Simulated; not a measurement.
CdH2S2 sheet (C2):

```xyz
5
Lattice="4.1725 -0.1055 0.0000 2.0504 3.6355 0.0000 0.0000 0.0000 20.2100" Properties=species:S:1:pos:R:3 pbc="T T T"
Cd    2.0764    1.0205   10.1050
S     0.0096   -0.1613   11.3603
S     4.1513    2.1881    8.8497
H     2.1533    3.5069   12.7102
H     4.0753    2.1248    7.4998
```

How large are the leading components of χ(2) far below the gap, by density functional theory with PBE, without spin-orbit coupling?

By program:

```tsv
component	unnamed code, PBE, with local fields (nm·pm/V)
yyy	0.1
```

Sizes are given without sign. The space group C2 has no centre of inversion. A semilocal gap that is too small makes χ(2) too large.

Note: cells built here by substitution need not match a known phase.

Wall times of the underlying runs (PBE, CdH2S2, 5 atoms, k-mesh 7×7×1, cutoff 420 eV), all on 4 threads of AMD EPYC 9R45 (Zen 5), shared host:

| run | wall time |
| --- | --- |
| cell relaxation | 16 s |
| SCF and bands | 2.7 s |
| dielectric response | 8.2 min |

[Logs are printed without paths, hosts, clocks, repeated set-up lines and the standing remarks that a program may print on its own settings, such as how far it seeks lower states.]
